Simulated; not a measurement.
# HfB (Fm-3m): heat capacity C_V against temperature, fitted and tested on a withheld row

System: HfB (Fm-3m), 1 Hf and 1 B in the cell. Cell as run: a = 3.385, b = 3.385, c = 3.385 Å, angles 60.0, 60.0, 60.0°, 2 atoms. From the study “HfB (Fm-3m): phonons and vibrational spectra”.

Method: DFT PBEsol, scalar-relativistic, plane waves, PAW. Settings shared by all rows: cutoff 420 eV, 16×16×16 k-mesh, 4×4×4 q-mesh, Methfessel-Paxton occupations, smearing width 0.15 eV. The phonon runs are without spin polarisation, although the cell has an odd electron count. Spin-orbit coupling is left out, which can matter for the heavy elements here. These are harmonic frequencies at zero temperature: anharmonic shifts, linewidths and thermal expansion are left out.

Harmonic thermodynamic functions per atom, from the density of states. Interpolated from a 4×4×4 q mesh.

Computed values, one withheld:

| temperature (K) | heat capacity C_V (J/mol-atom/K) |
| --- | --- |
| 0 | 0.00 |
| 50 | 4.46 |
| 100 | 9.84 |
| 200 | 16.29 |
| 300 | 19.98 |
| 400 | 21.85 |
| 500 | 22.86 |
| 600 | ? |
| 700 | 23.83 |
| 800 | 24.08 |
| 900 | 24.26 |
| 1000 | 24.38 |

Q: What heat capacity C_V should the row at temperature = 600 K hold? Fit a suitable law to the other rows.

**Law.** At high temperature the harmonic heat capacity approaches 3R as C_V = 3R (1 − Θ²/20T² + b/T⁴), a parabola in 1/T², with Θ the second-moment Debye temperature. Only rows above 0.85 × 3R are used. In symbols, C_V = c0 + c1 w + c2 w², w = 10⁴/T², with heat capacity C_V in J/mol-atom/K.

**Fit.** Least squares on 6 rows gives c0 = 24.9346, c1 = -56.3641 and c2 = 112.195.

| temperature (K) | w | computed | fit | computed − fit |
| --- | --- | --- | --- | --- |
| 400 | 0.0625 | 21.85 | 21.850 | 0.000 |
| 500 | 0.04 | 22.86 | 22.860 | 0.000 |
| 700 | 0.020408 | 23.83 | 23.831 | -0.001 |
| 800 | 0.015625 | 24.08 | 24.081 | -0.001 |
| 900 | 0.012346 | 24.26 | 24.256 | 0.004 |
| 1000 | 0.01 | 24.38 | 24.382 | -0.002 |

The intercept, 24.93, stands against 3R = 24.94 J/(mol K). From the linear term, Θ = √(−20 × 10⁴ c1 / c0) = 672 K.

**Prediction.** At temperature = 600 K, w = 0.027778, so the law predicts 23.456 J/mol-atom/K. The computed value is 23.45 J/mol-atom/K, within one unit of its last digit of the prediction. The row lies between fitted rows, so this is an interpolation. The miss is of the size of the rounding of the printed values.

The run (DFPT phonons, PBEsol, HfB, 2 atoms, k-mesh 16×16×16, cutoff 420 eV, q-mesh 4×4×4) took 17 min on 4 threads of Arm Neoverse N1, shared host.

[Hosts, paths, dates, database ids (printed as entryN), source tags and the programs' standing remarks are cut or masked in the printed files.]
